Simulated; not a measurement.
# Sensitivity of the G0W0 gap of InAs (F-43m)

A base run on InAs (F-43m), then changed inputs.

Method: G0W0 on r2SCAN, plane waves, PAW; PAW set soft_1.

The database entry behind the starting cell differs from later determinations by our own check (about 0.4 % short), so it need not match the best structure at ambient conditions.

**1. Set-up**

The structure is cubic, space group F-43m (No. 216). The conventional cell has a = 6.036 Å, b = 6.036 Å, c = 6.036 Å, α = 90.00°, β = 90.00°, γ = 90.00°. Nearest to In lie 4 As at 2.61 Å. Nearest to As lie 4 In at 2.61 Å. Farther neighbours are not listed.

Coordinates:

```cif
data_structure
_symmetry_space_group_name_H-M 'F-43m'
_symmetry_Int_Tables_number 216
_cell_length_a 6.0360
_cell_length_b 6.0360
_cell_length_c 6.0360
_cell_angle_alpha 90.000
_cell_angle_beta 90.000
_cell_angle_gamma 90.000
_cell_volume 219.91
loop_
_atom_site_label
_atom_site_type_symbol
_atom_site_symmetry_multiplicity
_atom_site_Wyckoff_symbol
_atom_site_fract_x
_atom_site_fract_y
_atom_site_fract_z
_atom_site_occupancy
In1 In 4 a 0.00000 0.00000 0.00000 1
As1 As 4 d 0.25000 0.25000 0.75000 1
```

The cell and positions come from the Crystallography Open Database and are kept as given unless a step says otherwise.

**2. The base run: 4×4×4 mesh, 44 empty bands, screening to 50 eV, PAW set soft_1 files**

G0W0 replaces the xc potential by the self-energy, built once from these orbitals. Only a window of levels is corrected, while the sums run over the empty bands that the input names. This step takes PAW set soft_1 files.

input.yaml

```yaml
crystal:
  lattice:
    - [0.0, 3.018, 3.018]
    - [3.018, 0.0, 3.018]
    - [3.018, 3.018, 0.0]
  atoms:
    - { symbol: In, position: [0.0, 0.0, 0.0] }
    - { symbol: As, position: [0.25, 0.25, 0.25] }
kpoints:
  mp_grid: { grid: [4, 4, 4] }
hamiltonian:
  xc: r2scan
  pseudopotentials: { kind: paw, paw: { folder: soft_1 } }
scf:
  occupations: { method: fixed }
gw:
  n_empty_bands: 44
  ecut_chi: 50
  qp_bands: [v2, c2]
  qp_kpoints: band_edges
  screening: { model: contour_deformation }
```

Run with:

```console
$ dft run input.yaml --threads 3 --pin off --max-ram 92160MiB --backend cuda --events-out ev --progress --plain --runs-dir out --devices 1 --max-vram 13GiB
```

Numbers of over 12 decimals in the logs are rounded to 6 here.

Log:

```text
GPUs: using 1 of 1 available (devices: 1).
Engine: dft, x86_64-unknown-linux-gnu
Pseudopotentials: kind: paw
Pseudopotential: In, paw, valence charge 13, recommended cutoff 500 eV (meta_gga), soft_1/In.paw
Pseudopotential: As, paw, valence charge 15, recommended cutoff 500 eV (meta_gga), soft_1/As.paw
Functional definition: r2SCAN
  parameter k0 = 0.174
  parameter k1 = 0.065
  parameter a1 = 4.9479
  exchange = r2scan_x(k0 = k0, k1 = k1, a1 = a1)
  correlation = r2scan_c
device memory: the entry about to start is reckoned to put 1.4 GiB on a device that reports 58.1 GiB free (of which the cap on the GPU budget leaves the run 13.0 GiB)
GPU FFT provider: cuFFT
GPU libraries: cuBLAS 13.8.2, cuFFT 12.4.0, cuSOLVER 12.3.4
Crystal: 2 atoms, lattice volume = 54.978 Å³
Basis set: ecut = 500 eV, 1411 PW (Γ), exchange–correlation on 128×128×128 points (64 copies of the dense FFT grid, shifted against one another)
Bands: 18, of which v1, the nominal top of the filled ones, is band 14 counted from 1 (13 counted from 0)
Symmetry: 24 space group operations
Space group: F-43m (ITA 216), of the structure as read, at distance tolerance 3.8e-5 Å
k-points: 8 of 64 (time reversal used)
Non-local potential: In, projectors of the file, l = 0: 2, l = 1: 2, l = 2: 2, l = 3: 1
Non-local potential: As, projectors of the file, l = 0: 2, l = 1: 2, l = 2: 3, l = 3: 1
PAW form: soft (Blöchl's): semilocal exchange-correlation on the pseudo side does not see the compensation charge
PAW frozen core: In, regenerated for the run's functional (the file was generated under x = pbe(κ = 0.804, μ = 0.219515), c = pbe(β = 0.066725))
PAW frozen core: As, regenerated for the run's functional (the file was generated under x = pbe(κ = 0.804, μ = 0.219515), c = pbe(β = 0.066725))
PAW one-centre angular grid: In, 590 points (default); XC on 160 Gauss nodes
PAW one-centre angular grid: As, 590 points (default); XC on 160 Gauss nodes
Initial density: superposition of atomic densities (chi_scale 0.1, normalization cell, long waves kept (reshape's long-wave potential 0.00 eV rms))
Initial wavefunctions: pseudopotential atomic-orbital guess
GPU buffer pool allocated for 32768 grid points (all kernels)
GPU transforms: local potential: pruned to the plane-wave sphere, on 30×32×32; band sums: pruned to the plane-wave sphere, on 32×32×32
Functional: x = r2scan, c = r2scan; τ floored in thin density (d = 2e-4 eV/Å³)
iter 1 solved again at ethr=1.93e-3 eV; its pass at ethr=3.10e-3 eV (dr2=5.40e-1 eV) is discarded
SCF iter   1: F=—  HF=-10477.102046 eV  |F-HF|=—  |Δ(HF+E_count)|=         —  Δρ=3.41e-2  dr2=5.41e-1  dr2_τ=1.33e-2  ethr=1.93e-3  ⟨swp⟩=1.0  Hψ=865  notcnv=0  defer=1
[...]
E_local      = -3473.797385  (includes V_loc(G=0)·N_el)
  E_nonlocal   = -65.566012
  E_hartree    = 1732.281076
  E_xc         = -197.779900
  E_vxc        = -173.059860  (∫ρ·V_xc dr)
  E_paw        = -6261.359808  (= ΣΔE_a)
  E_vpaw       = -412.534622  (= ΣTr[D̂ρ^β])
  E_aug_tail   = -0.000058  (compensation charges beyond the density's cutoff)
  E_vtau       = 10.606481  (kinetic-family band-sum trace: ∫τ·v_τ [+ j·A + Jᵃ·Aᵃ] dr)
  E_ewald      = -2527.799418
  E_core_change = -0.491845  (= ΣΔE_core)
  E_smearing   = -0.000000  (= −TS)
  E_closure    = -0.000000  (closes the sum)
  Σ components = -10477.107576   (vs F -10477.107576, Δ=0.00e0)
--- Band table (eV; the first three rows and the last of 8) ---
  k-point 0: bands = [... 10 lower, -4.7703, 7.5571, 7.5571, 7.5571, 7.8228, 11.8155, 11.8155, 11.8155]
  k-point 1: bands = [... 10 lower, -4.1294, 3.8322, 6.9663, 6.9663, 9.1739, 12.5524, 12.5524, 13.1542]
  k-point 2: bands = [... 10 lower, -3.2090, 1.6370, 6.5300, 6.5300, 8.8763, 12.5889, 12.5889, 14.8279]
  k-point 7: bands = [... 10 lower, -2.5791, 1.7381, 4.4916, 4.5876, 12.1300, 12.1723, 13.0504, 14.0500]
--- G₀W₀: contour deformation, 8 samples at zero and on the imaginary axis and 2 off it, 64 q-points, 44 empty bands' worth ---
  eigenvalues of the whole cell's RPA ε∞ on this k-mesh (on a slab, of 1 + 4πα/V) = 605.3673, 605.3673, 605.3673; static W/v taken at q = 0 is 0.001652
  gw.qp_kpoints: band_edges: 5 of 8 stored k-points solved, in 1 pass; an edge of the gap read off the rows below is read off those points alone
    valence top: of the k-points left out ik 5 came nearest to being solved in a further pass, in band 14 (counted from 1, as in the quasiparticle table): it holds the edge there only if its correction is more favourable than any solved in that band by at least 1.082 eV; those differ by 0.201 eV
    conduction bottom: of the k-points left out ik 4 came nearest to being solved in a further pass, in band 15 (counted from 1, as in the quasiparticle table): it holds the edge there only if its correction is more favourable than any solved in that band by at least 1.837 eV; those differ by 0.480 eV
    ik  band        ε_KS         Σx   Σc(E_QP)       V_xc       Z   E_QP_lin       E_QP  E_QP is
     0    13      7.5571   -16.8734     1.7505   -15.3760  0.7627     7.8087     7.8102  root
     0    14      7.5571   -16.8734     1.7505   -15.3760  0.7627     7.8087     7.8102  root
     0    15      7.8228   -10.6532    -3.3409   -14.5023  0.7773     8.3396     8.3309  root
     0    16     11.8155    -7.3250    -3.9254   -11.5413  0.7617    12.1096    12.1064  root
     1    13      6.9663   -16.3700     1.8558   -14.7087  0.7587     7.1599     7.1609  root
     1    14      6.9663   -16.3700     1.8558   -14.7087  0.7587     7.1599     7.1609  root
     1    15      9.1739    -9.2138    -3.5004   -13.1335  0.7744     9.5991     9.5932  root
     1    16     12.5524    -7.3626    -4.0987   -11.7590  0.7574    12.8531    12.8500  root
[...]
6    13      5.1384   -15.4171     2.3818   -13.0879  0.7356     5.1909     5.1910  root
     6    14      5.1384   -15.4171     2.3818   -13.0879  0.7356     5.1909     5.1910  root
     6    15      9.3504    -6.3392    -3.5008    -9.8686  0.7822     9.3791     9.3790  root
     6    16      9.8953    -7.8771    -3.5954   -11.7409  0.7755    10.1659    10.1636  root
[key lines of the parts left out:]
SCF converged after 7 iterations
Free energy (F): -10477.107576 eV
Fermi energy:    7.557064 eV
```

Wall time 9.3 s (1 × NVIDIA H100 80GB HBM3 (shared by 6 runs) with 3 threads of AMD EPYC 7R13 (Zen 3), shared host); peak memory 1.1 GiB.

Reading the cycles: dr2 is the Hartree energy of the density residual (eV), the measure of convergence; HF is the Harris–Foulkes estimate of the energy, which meets the free energy F at convergence.

This step gave:

- bands summed: 58
- RPA ε∞ on this mesh (eigenvalues): 605.4, 605.4, 605.4
- plane waves in the screening matrix: 59
- q-points in the mesh: 64
- G0W0 gap on the mesh: 0.5207 eV
- k of the valence top: 0, 0, 0
- k of the conduction bottom: 0, 0, 0
- starting gap on the mesh: 0.2657 eV
- Z at the valence top: 0.7627
- Z at the conduction bottom: 0.7773
- least direct G0W0 gap on the computed points: 0.5207 eV

The gap on the mesh goes from 0.27 eV to 0.52 eV, a correction of +0.25 eV. Between the two edge states, bare exchange in place of the xc potential would open the gap by 5.35 eV, and correlation takes back 5.09 eV.

**3. Variant: fewer bands**

input.yaml, as its differences from that of step 2:

```diff
@@ -16,4 +16,4 @@
 gw:
-  n_empty_bands: 44
-  ecut_chi: 50
+  n_empty_bands: 41
+  ecut_chi: 140
   qp_bands: [v2, c2]
```

Log:

```text
GPUs: using 1 of 1 available (devices: 1).
[...]
GPU FFT provider: cuFFT
GPU libraries: cuBLAS 13.8.2, cuFFT 12.4.0, cuSOLVER 12.3.4
Crystal: 2 atoms, lattice volume = 54.978 Å³
Basis set: ecut = 500 eV, 1411 PW (Γ), exchange–correlation on 128×128×128 points (64 copies of the dense FFT grid, shifted against one another)
Bands: 18, of which v1, the nominal top of the filled ones, is band 14 counted from 1 (13 counted from 0)
[... 1 set-up line as in the run before ...]
[...]
k-points: 8 of 64 (time reversal used)
[...]
GPU buffer pool allocated for 32768 grid points (all kernels)
[...]
SCF iter   7: F=-10477.107576 eV  HF=-10477.107576 eV  |F-HF|=5.66e-9  |Δ(HF+E_count)|=   4.50e-7  Δρ=3.68e-6  dr2=9.77e-9  dr2_τ=1.65e-10  ethr=3.57e-10  ⟨swp⟩=3.8  Hψ=596  notcnv=0
SCF 1 converged in 7 iterations: F = -10477.107576 eV  dr2 = 9.77e-9
[...]
NSCF: frozen V_eff on 8 k-points
[...]
G₀W₀ screening: q 1/8
[... further progress lines ...]
[...]
SCF converged after 7 iterations
Free energy (F): -10477.107576 eV
[...]
Internal energy: -10477.107576 eV  (E = F + TS)
E sigma→0 (E₀):  -10477.107576 eV
Fermi energy:    7.557064 eV
[...]
--- Band table (eV; the first three rows and the last of 8) ---
  k-point 0: bands = [... 10 lower, -4.7703, 7.5571, 7.5571, 7.5571, 7.8228, 11.8155, 11.8155, 11.8155]
  k-point 1: bands = [... 10 lower, -4.1294, 3.8322, 6.9663, 6.9663, 9.1739, 12.5524, 12.5524, 13.1542]
  k-point 2: bands = [... 10 lower, -3.2090, 1.6370, 6.5300, 6.5300, 8.8763, 12.5889, 12.5889, 14.8279]
  k-point 7: bands = [... 10 lower, -2.5791, 1.7381, 4.4916, 4.5876, 12.1300, 12.1723, 13.0504, 14.0500]
[...]
bands read: the sum over 55 bands ends inside a degenerate multiplet in 1 slot, whose members it reads at an even weight; the widest, k=6: bands 55 to 56 (counted from 1) at 1/2 each
[...]
0    13      7.5571   -16.8734     1.7175   -15.3760  0.7594     7.7760     7.7772  root
     0    14      7.5571   -16.8734     1.7175   -15.3760  0.7594     7.7760     7.7772  root
     0    15      7.8228   -10.6532    -3.3559   -14.5023  0.7755     8.3240     8.3160  root
     0    16     11.8155    -7.3250    -3.8918   -11.5413  0.7611    12.1438    12.1400  root
     1    13      6.9663   -16.3700     1.8280   -14.7087  0.7558     7.1324     7.1331  root
     1    14      6.9663   -16.3700     1.8280   -14.7087  0.7558     7.1324     7.1331  root
     1    15      9.1739    -9.2138    -3.4951   -13.1335  0.7730     9.6045     9.5984  root
     1    16     12.5524    -7.3626    -4.0657   -11.7590  0.7567    12.8869    12.8831  root
[...]
6    13      5.1384   -15.4171     2.3677   -13.0879  0.7332     5.1768     5.1768  root
     6    14      5.1384   -15.4171     2.3677   -13.0879  0.7332     5.1768     5.1768  root
     6    15      9.3504    -6.3392    -3.4545    -9.8686  0.7819     9.4254     9.4253  root
     6    16      9.8953    -7.8771    -3.5655   -11.7409  0.7745    10.1964    10.1936  root
```

Wall time 8.6 s (1 × NVIDIA H100 80GB HBM3 (shared by 6 runs) with 3 threads); peak memory 1.2 GiB; 6.6 s of CPU time.

Against the base:

```csv
setting,base,variant
empty bands,44,41
screening cutoff (eV),50,140
```

| quantity | variant | base |
| --- | --- | --- |
| starting gap on the mesh | 0.266 | 0.266 |
| G0W0 gap on the mesh | 0.539 | 0.521 |
| least direct G0W0 gap on the computed points | 0.539 | 0.521 |
| Z at the valence top | 0.759 | 0.763 |
| Z at the conduction bottom | 0.775 | 0.777 |

**4. Results**

* base: 0.52 eV, 9.3 s
* fewer bands: 0.54 eV, 8.6 s

What this shows: Fewer bands: the gap moves by +0.02 eV; such settings are too crude to quote. The variant differs from the base in empty bands and screening cutoff together, so the change can't be laid to one of them. All runs here use a coarse mesh and modest cutoffs; they test settings and are not final values. The 4×4×4 mesh is coarse for this cell (its supercell is 17 Å along the shortest edge). The RPA ε∞ on it, from the r2SCAN start, is 605.37; such meshes misread the long-range screening, most where the gap is narrow. On this mesh the RPA ε∞ passes 90, more than nearly any semiconductor shows; a coarse mesh does this where one point with a narrow direct gap carries much weight. The screening is then too strong, and the G0W0 gap should not be taken as the material's. The many-body steps are scalar-relativistic: spin-orbit coupling is not in them.

[Paths, hosts, dates, memory and timing lines, banners, echoed tables and standing remarks are left out of the program output.]

[Logs are printed without paths, hosts, clocks, repeated set-up lines and the standing remarks that a program may print on its own settings, such as how far it seeks lower states.]

[Runs of the session that timed out or met a known fault of the program may be left out.]

[Cells called generated may have been cut or substituted from an entry of the Crystallography Open Database or the Materials Project.]

[Hosts, paths, dates, database ids (printed as entryN), source tags and the programs' standing remarks are cut or masked in the printed files.]
